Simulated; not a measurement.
**AlN (F-43m): Br_N, q = +2**

Aim: the structure, spin and electronic states of Br_N in AlN (F-43m) with charge +2. The model is a cell of 54 host atoms with 1 N taken out and 1 Br put in.

Main program and level: unnamed code; plane-wave PAW DFT, r2SCAN; relaxation and single points of a defect supercell at fixed charge in a uniform background.

### Step 1. Set-up

The cell holds 54 atoms: 27 Al, 26 N and 1 Br. Its edges and angles: a = 9.269 Å, b = 9.269 Å, c = 9.269 Å, α = 60.0°, β = 60.0°, γ = 60.0°. It derives from AlN (space group F-43m). Nearest the centre at fractional (0.417, 0.417, 0.417): Br28 at 0.00 Å, Al29 at 1.89 Å, Al45 at 1.89 Å, Al33 at 1.89 Å, Al27 at 1.89 Å, N30 at 3.09 Å, N24 at 3.09 Å, N12 at 3.09 Å. The cell carries charge +2.

As a file:

```xyz
54
Lattice="0.0000 6.5542 6.5542 6.5542 0.0000 6.5542 6.5542 6.5542 0.0000" Properties=species:S:1:pos:R:3 pbc="T T T"
Al    0.0000    0.0000    0.0000
N     1.0924    1.0924    1.0924
Al    2.1847    2.1847    0.0000
N     3.2771    3.2771    1.0924
Al    4.3695    4.3695    0.0000
N     5.4618    5.4618    1.0924
Al    2.1847    0.0000    2.1847
N     3.2771    1.0924    3.2771
Al    4.3695    2.1847    2.1847
N     5.4618    3.2771    3.2771
Al    6.5542    4.3695    2.1847
N     7.6466    5.4618    3.2771
Al    4.3695    0.0000    4.3695
N     5.4618    1.0924    5.4618
Al    6.5542    2.1847    4.3695
N     7.6466    3.2771    5.4618
Al    8.7389    4.3695    4.3695
N     9.8313    5.4618    5.4618
Al    0.0000    2.1847    2.1847
N     1.0924    3.2771    3.2771
Al    2.1847    4.3695    2.1847
N     3.2771    5.4618    3.2771
Al    4.3695    6.5542    2.1847
N     5.4618    7.6466    3.2771
Al    2.1847    2.1847    4.3695
N     3.2771    3.2771    5.4618
Al    4.3695    4.3695    4.3695
Br    5.4618    5.4618    5.4618
Al    6.5542    6.5542    4.3695
N     7.6466    7.6466    5.4618
Al    4.3695    2.1847    6.5542
N     5.4618    3.2771    7.6466
Al    6.5542    4.3695    6.5542
N     7.6466    5.4618    7.6466
Al    8.7389    6.5542    6.5542
N     9.8313    7.6466    7.6466
Al    0.0000    4.3695    4.3695
N     1.0924    5.4618    5.4618
Al    2.1847    6.5542    4.3695
N     3.2771    7.6466    5.4618
Al    4.3695    8.7389    4.3695
N     5.4618    9.8313    5.4618
Al    2.1847    4.3695    6.5542
N     3.2771    5.4618    7.6466
Al    4.3695    6.5542    6.5542
N     5.4618    7.6466    7.6466
Al    6.5542    8.7389    6.5542
N     7.6466    9.8313    7.6466
Al    4.3695    4.3695    8.7389
N     5.4618    5.4618    9.8313
Al    6.5542    6.5542    8.7389
N     7.6466    7.6466    9.8313
Al    8.7389    8.7389    8.7389
N     9.8313    9.8313    9.8313
```

The host's dielectric constants go in as inputs: 4.64 for the electrons alone, 8.51 with the ions, computed on the host (DFPT, PBEsol, on the r2SCAN cell), and a cell off the functional's own equilibrium shifts the ionic part.

The cell's shortest repeat is 9.3 Å.

### Step 2. Relaxation, r2SCAN

Each atom starts 0.05 Å or so off its site in a random direction: a symmetric start keeps its symmetry, and would miss off-centre moves and Jahn–Teller distortions. Forces are taken at one point at (¼, ¼, ¼). The cell holds 2 electrons fewer than the neutral one, with a uniform background that keeps it neutral on the whole.

The input, qp2.relax/input.yaml:

```yaml
crystal:
  lattice:
    - [0.0, 2.18472995, 2.18472995]
    - [2.18472995, 0.0, 2.18472995]
    - [2.18472995, 2.18472995, 0.0]
  atoms:
    - { symbol: Al, position: [0.0, 0.0, 0.0] }
    - { symbol: "N", position: [0.25, 0.25, 0.25] }
  supercell: [3, 3, 3]
  defects: [{ substitution: { at: 27, symbol: Br } }]
total_charge: 2
basis:
  ecutwfc: 500
  xc_grid: 2
hamiltonian:
  xc: r2scan
  pseudopotentials: { kind: paw, paw: { folder: soft_1 } }
kpoints:
  mp_grid: { grid: [1, 1, 1], shift: [0.25, 0.25, 0.25] }
scf:
  occupations: { method: fixed }
  max_iter: 60
output:
  forces: true
  charged_corrections: { epsilon: 4.64, static_epsilon: 8.51 }
relax:
  f_tol: 0.02
  max_steps: 80
  random_displacement: { amplitude: 0.05, seed: 6784 }
checkpoint:
  write: "../qp2.relax.run"
  compress: false
  write_wavefunctions: true
  write_every: 100000
```

Run with:

```
dft run input.yaml --threads 4 --pin off --max-ram 7536MiB --backend cpu --events-out ev --progress --plain --runs-dir out
```

Numbers of over 12 decimals in the logs are rounded to 6 here.

Output:

```text
[... repeated set-up lines and file paths are left out, and long positions are rounded to six places ...]
Engine: dft, aarch64-unknown-linux-gnu
Pseudopotentials: kind: paw
Pseudopotential: Al, paw, valence charge 3, recommended cutoff 500 eV (meta_gga), soft_1/Al.paw
Pseudopotential: N, paw, valence charge 5, recommended cutoff 500 eV (meta_gga), soft_1/N.paw
Pseudopotential: Br, paw, valence charge 7, recommended cutoff 500 eV (meta_gga), soft_1/Br.paw
Functional definition: r2SCAN
  parameter k0 = 0.174
  parameter k1 = 0.065
  parameter a1 = 4.9479
  exchange = r2scan_x(k0 = k0, k1 = k1, a1 = a1)
  correlation = r2scan_c
Crystal: 54 atoms, lattice volume = 563.102 Å³
Basis set: ecut = 500 eV, 14331 PW (Γ), exchange–correlation on 144×144×144 points (8 copies of the dense FFT grid, shifted against one another)
Bands: 162, of which v1, the nominal top of the filled ones, is band 108 counted from 1 (107 counted from 0)
Symmetry: 1 space group operations
k-points: 1
Non-local potential: Al, projectors of the file, l = 0: 2, l = 1: 2, l = 2: 1
Non-local potential: N, projectors of the file, l = 0: 2, l = 1: 2, l = 2: 1
Non-local potential: Br, projectors of the file, l = 0: 2, l = 1: 2, l = 2: 2
PAW form: soft (Blöchl's): semilocal exchange-correlation on the pseudo side does not see the compensation charge
PAW frozen core: Al, regenerated for the run's functional (the file was generated under x = pbe(κ = 0.804, μ = 0.219515), c = pbe(β = 0.066725))
PAW frozen core: N, regenerated for the run's functional (the file was generated under x = pbe(κ = 0.804, μ = 0.219515), c = pbe(β = 0.066725))
PAW frozen core: Br, regenerated for the run's functional (the file was generated under x = pbe(κ = 0.804, μ = 0.219515), c = pbe(β = 0.066725))
PAW one-centre angular grid: Al, 302 points (default); XC on 160 Gauss nodes
PAW one-centre angular grid: N, 302 points (default); XC on 160 Gauss nodes
PAW one-centre angular grid: Br, 302 points (default); XC on 160 Gauss nodes
Initial density: superposition of atomic densities (chi_scale 0.1, normalization cell, long waves kept (reshape's long-wave potential 0.02 eV rms))
Initial wavefunctions: pseudopotential atomic-orbital guess
Functional: x = r2scan, c = r2scan; τ floored in thin density (d = 2e-4 eV/Å³)
SCF iter   1: F=—  HF=-27511.727182 eV  |F-HF|=—  |Δ(HF+E_count)|=         —  Δρ=1.48e-1  dr2=1.61e2  dr2_τ=1.60e1  ethr=3.10e-3  ⟨swp⟩=5.0  Hψ=562  notcnv=0  defer=51
preconditioner: auto → Resta (q_TF=auto, 2.326 Å⁻¹)  ε∞=3.2  [insulator: Δε(μ)=6.160 eV  Ē_g=15.416 eV  n_scr=112 (ndim 8)  ℏωp=23.0 eV  f_vac=0.000  ε∞_Penn≈3.2]
SCF iter   2: F=—  HF=-27470.319410 eV  |F-HF|=—  |Δ(HF+E_count)|=    4.14e1  Δρ=4.96e-2  dr2=1.04e1  dr2_τ=3.56e0  ethr=3.10e-3  ⟨swp⟩=4.0  Hψ=328  notcnv=0  defer=52
SCF iter   3: F=—  HF=-27472.449006 eV  |F-HF|=—  |Δ(HF+E_count)|=    2.13e0  Δρ=2.57e-2  dr2=2.51e0  dr2_τ=1.32e-1  ethr=3.10e-3  ⟨swp⟩=4.0  Hψ=269  notcnv=0  defer=51
SCF iter   4: F=—  HF=-27472.634172 eV  |F-HF|=—  |Δ(HF+E_count)|=   1.85e-1  Δρ=2.73e-3  dr2=3.38e-2  dr2_τ=4.86e-3  ethr=1.16e-3  ⟨swp⟩=3.0  Hψ=254  notcnv=0  defer=52
SCF iter   5: F=—  HF=-27472.637682 eV  |F-HF|=—  |Δ(HF+E_count)|=   3.51e-3  Δρ=1.19e-3  dr2=7.62e-3  dr2_τ=1.28e-3  ethr=1.57e-5  ⟨swp⟩=3.0  Hψ=229  notcnv=0  defer=52
SCF iter   6: F=—  HF=-27472.636424 eV  |F-HF|=—  |Δ(HF+E_count)|=   1.26e-3  Δρ=2.91e-4  dr2=4.37e-4  dr2_τ=3.83e-5  ethr=3.53e-6  ⟨swp⟩=2.0  Hψ=254  notcnv=0  defer=52
SCF iter   7: F=—  HF=-27472.636577 eV  |F-HF|=—  |Δ(HF+E_count)|=   1.52e-4  Δρ=6.31e-5  dr2=2.04e-5  dr2_τ=2.55e-6  ethr=2.03e-7  ⟨swp⟩=2.0  Hψ=227  notcnv=0  defer=52
SCF iter   8: F=-27472.636576 eV  HF=-27472.636580 eV  |F-HF|=3.56e-6  |Δ(HF+E_count)|=   3.34e-6  Δρ=3.19e-5  dr2=5.44e-6  dr2_τ=8.95e-7  ethr=4.63e-9  ⟨swp⟩=4.0  Hψ=490  notcnv=0
SCF 1 converged in 8 iterations: F = -27472.636576 eV  dr2 = 5.44e-6
  greatest PAW one-centre occupation: 0.969 electrons in one spin orbital (limit 2), on the Br atom at site 27 (counted from 0), in its partial waves of l = 0
relax step   1: F+E_penalty+E_count = -27472.63657639 eV  Δ(F+E_penalty+E_count) = +0.000e0 eV  max|allowed force component| = 1.268e1 eV/Å  Δτ_max = 0.0000 Å  (8 SCF iters, dr2 threshold 1.00e-5 eV, accepted)
[... the SCF cycles and remarks between the steps are left out from here to the last step ...]
relax step   2: F+E_penalty+E_count = -27482.61319298 eV  Δ(F+E_penalty+E_count) = -9.977e0 eV  max|allowed force component| = 5.577e0 eV/Å  Δτ_max = 0.1922 Å  (5 SCF iters, dr2 threshold 1.00e-4 eV, accepted)
relax step   3: F+E_penalty+E_count = -27486.62363414 eV  Δ(F+E_penalty+E_count) = -4.010e0 eV  max|allowed force component| = 1.207e0 eV/Å  Δτ_max = 0.2000 Å  (6 SCF iters, dr2 threshold 1.00e-4 eV, accepted)
relax step   4: F+E_penalty+E_count = -27486.29220519 eV  Δ(F+E_penalty+E_count) = +3.314e-1 eV  max|allowed force component| = 2.186e0 eV/Å  Δτ_max = 0.1981 Å  (6 SCF iters, dr2 threshold 9.10e-5 eV, rejected (line search))
relax step   5: F+E_penalty+E_count = -27486.93275879 eV  Δ(F+E_penalty+E_count) = -3.091e-1 eV  max|allowed force component| = 9.547e-2 eV/Å  Δτ_max = 0.0834 Å  (8 SCF iters, accepted)
relax step   6: F+E_penalty+E_count = -27486.93602036 eV  Δ(F+E_penalty+E_count) = -3.262e-3 eV  max|allowed force component| = 1.906e-2 eV/Å  Δτ_max = 0.0065 Å  (5 SCF iters, dr2 threshold 5.70e-7 eV, accepted)
iter 1 solved again at ethr=2.31e-10 eV; its pass at ethr=3.10e-3 eV (dr2=4.99e-7 eV) is discarded
SCF iter   1: F=—  HF=-27486.936020 eV  |F-HF|=—  |Δ(HF+E_count)|=         —  Δρ=9.35e-6  dr2=5.00e-7  dr2_τ=2.04e-8  ethr=2.31e-10  ⟨swp⟩=1.0  Hψ=382  notcnv=0  defer=47
SCF iter   2: F=—  HF=-27486.936020 eV  |F-HF|=—  |Δ(HF+E_count)|=   8.75e-9  Δρ=5.66e-6  dr2=1.84e-7  dr2_τ=4.57e-9  ethr=2.31e-10  ⟨swp⟩=1.0  Hψ=115  notcnv=0  defer=47
SCF iter   3: F=-27486.936020 eV  HF=-27486.936020 eV  |F-HF|=7.57e-9  |Δ(HF+E_count)|=   3.03e-8  Δρ=1.56e-6  dr2=1.41e-8  dr2_τ=2.94e-9  ethr=4.63e-11  ⟨swp⟩=4.0  Hψ=383  notcnv=0
SCF 7 converged in 3 iterations: F = -27486.936020 eV  dr2 = 1.41e-8
relax step   7: F+E_penalty+E_count = -27486.93602045 eV  Δ(F+E_penalty+E_count) = -8.815e-8 eV  max|allowed force component| = 1.907e-2 eV/Å  Δτ_max = 0.0000 Å  (3 SCF iters, accepted)
NSCF: frozen V_eff on 1 k-points
the band table was solved once a step of the walk had ended and its energy, with any forces and stress, was formed, with the checks that follow a solve (938 applications of the Hamiltonian). They found nothing against the state; [...]
iter 1 solved again at ethr=6.41e-12 eV; its pass at ethr=3.10e-3 eV (dr2=1.38e-8 eV) is discarded
SCF iter   1: F=—  HF=-27486.936020 eV  |F-HF|=—  |Δ(HF+E_count)|=         —  Δρ=1.56e-6  dr2=1.41e-8  dr2_τ=2.94e-9  ethr=6.41e-12  ⟨swp⟩=1.0  Hψ=453  notcnv=0
SCF iter   2: F=-27486.936020 eV  HF=-27486.936020 eV  |F-HF|=3.93e-10  |Δ(HF+E_count)|=   1.73e-9  Δρ=5.23e-7  dr2=1.87e-9  dr2_τ=3.24e-10  ethr=6.41e-12  ⟨swp⟩=3.0  Hψ=376  notcnv=0
SCF 8 converged in 2 iterations: F = -27486.936020 eV  dr2 = 1.87e-9
NSCF: frozen V_eff on 1 k-points
the band table was solved once a step of the walk had ended and its energy, with any forces and stress, was formed, with the checks that follow a solve (637 applications of the Hamiltonian). They found nothing against the state; [...]
SCF converged after 2 iterations
Free energy (F): -27486.936020 eV
Harris-Foulkes:  -27486.936020 eV  (|F-HF|=3.93e-10)
Internal energy: -27486.936020 eV  (E = F + TS)
E sigma→0 (E₀):  -27486.936020 eV
Fermi energy:    7.018177 eV
--- Per-component energies (eV) ---
  E_band       = 355.982001
  E_kinetic    = 4265.029415
  E_local      = -5569.060136  (includes V_loc(G=0)·N_el)
  E_nonlocal   = 1194.133933
  E_hartree    = 2073.922348
  E_xc         = -2714.053576
  E_vxc        = -3202.063969  (∫ρ·V_xc dr)
  E_paw        = -18542.399810  (= ΣΔE_a)
  E_vpaw       = -648.877023  (= ΣTr[D̂ρ^β])
  E_aug_tail   = -0.000184  (compensation charges beyond the density's cutoff)
  E_vtau       = 168.975020  (kinetic-family band-sum trace: ∫τ·v_τ [+ j·A + Jᵃ·Aᵃ] dr)
  E_ewald      = -8191.958214
  E_core_change = -2.549797  (= ΣΔE_core)
  E_smearing   = -0.000000  (= −TS)
  E_closure    = -0.000000  (closes the sum)
  E_deformation_potential = 34.988767  (in the stress; not in F)
  Σ components = -27486.936020   (vs F -27486.936020, Δ=0.00e0)
--- Forces (eV/Å), atoms counted from 1 ---
  atom   1  Al     0.00495782     0.00326947     0.00567216
  atom   2  N      0.00230274    -0.00523513    -0.00021517
  [... 9 atoms left out ...]
  atom  12  N     -0.00353408    -0.00278417     0.01261046
  [... 3 atoms left out ...]
  atom  16  N     -0.00947308     0.01313066     0.00211243
  [... 10 atoms left out ...]
  atom  27  Al     0.00616354    -0.00198830    -0.00901567
  atom  28  Br     0.01459410     0.00680521    -0.01594781
  atom  29  Al    -0.01913064     0.00153281     0.01554095
  atom  30  N     -0.00792616    -0.01828642    -0.00192432
  [... 2 atoms left out ...]
  atom  33  Al     0.00421153     0.00861995     0.00243247
  atom  34  N     -0.01345767    -0.00071441    -0.01288554
  [... 10 atoms left out ...]
  atom  45  Al     0.00166666     0.00777599     0.01048035
  atom  46  N     -0.00017505    -0.01312107    -0.01335789
  [... 8 atoms left out ...]
  max |Σ_I F_I| component: 1.20e-2 eV/Å
--- Charged-cell corrections in eV (Makov–Payne, q = +2.000 e, ε = 8.510) ---
  F (periodic)     = -27486.936020  (uncorrected; the corrections below are reported, never added to it)
  E_corr1          = +1.183667  (monopole, q²α_M/2εL)
  F Makov-Payne    = -27485.752354  (F + E_corr1; no measured alignment; for a localised charge, not one spread in a band: unchecked)
  no potential alignment in this run, which stands beside a crystal: run the host's input off dft write-host-input, and read the two finished runs by dft place-levels (neither reads a slab, a wire or a sheet, whose cell leaves a vacuum)
--- Band table (eV) ---
  k-point 0: bands = ["-10.4565", "-8.5031", "-7.8901", "-7.5969", [... 154 left out ...] "18.3827", "18.3829", "18.8234", "18.8242"]
--- Relaxed structure (7 steps of the walk, 6 accepted, 0 SCFs on fresh bases) ---
  F+E_penalty+E_count = -27486.93602045 eV   max|allowed force component| = 1.907e-2 eV/Å
  atoms:
    - { symbol: Al, position: [-0.000980, 0.000273, -2.9150349769722548e-6] }
    - { symbol: N, position: [0.083143, 0.084395, 0.084161] }
    [... 9 atoms left out ...]
    - { symbol: N, position: [0.079385, 0.418094, 0.753290] }
    [... 3 atoms left out ...]
    - { symbol: N, position: [0.079335, 0.753633, 0.417807] }
    [... 10 atoms left out ...]
    - { symbol: Al, position: [0.314405, 0.315682, 0.315220] }
    - { symbol: Br, position: [0.416023, 0.417391, 0.416848] }
    - { symbol: Al, position: [0.314587, 0.316056, 0.721978] }
    - { symbol: N, position: [0.417027, 0.418232, 0.753360] }
    [... 2 atoms left out ...]
    - { symbol: Al, position: [0.314617, 0.722272, 0.315640] }
    - { symbol: N, position: [0.416916, 0.753738, 0.417917] }
    [... 10 atoms left out ...]
    - { symbol: Al, position: [0.720802, 0.316063, 0.315607] }
    - { symbol: N, position: [0.752429, 0.418276, 0.417840] }
    [... 8 atoms left out ...]
```

Wall time 57 s (4 threads of Arm Neoverse V1, shared host); peak memory 1.2 GiB.

The steps of the relaxation:

```tsv
step	energy less that of the first step (eV)	largest force component (eV/Å)
1	0.0000	12.6783
2	-9.9766	5.5768
3	-13.9871	1.2069
4	-13.6556	2.1864
5	-14.2962	0.0955
6	-14.2994	0.0191
7	-14.2994	0.0191
```

Relaxation step 4 was tried and not accepted.

The atoms that moved most (Å, from the sites as typed, ahead of the random displacement, the mean shift of all atoms taken out):

```tsv
atom	dx	dy	dz	length
Al27	-0.244	-0.243	-0.243	0.421
Al29	0.240	0.239	-0.239	0.415
Al33	0.239	-0.239	0.239	0.414
Al45	-0.239	0.238	0.239	0.413
N30	0.023	0.024	0.010	0.034
N34	0.023	0.009	0.023	0.034
N46	0.009	0.023	0.023	0.034
N44	-0.019	-0.005	0.022	0.030
```

The largest force component ends at 0.0191 eV/Å, within the tolerance of 0.02 eV/Å. The energy fell by 14.30 eV, counted from the randomly displaced start.

Neighbours of Br28 at the end:

```tsv
atom	distance (Å)
Al45	2.307
Al33	2.307
Al27	2.308
Al29	2.309
N26	3.113
N22	3.113
N10	3.113
N32	3.118
N40	3.118
N44	3.119
N16	3.119
N12	3.119
N24	3.120
N34	3.127
N46	3.127
N30	3.128
```

[end of part 1 of 2]

[Logs are printed without paths, hosts, clocks, repeated set-up lines and the standing remarks that a program may print on its own settings, such as how far it seeks lower states.]

[Hosts, paths, dates, database ids (printed as entryN), source tags and the programs' standing remarks are cut or masked in the printed files.]

[A defect's name tells the site on which it was built; relaxed atoms can leave that site.]

[For some hosts the program warned that the k-mesh of the response run may be too coarse for force constants and the static dielectric constant; such warnings are not shown here.]
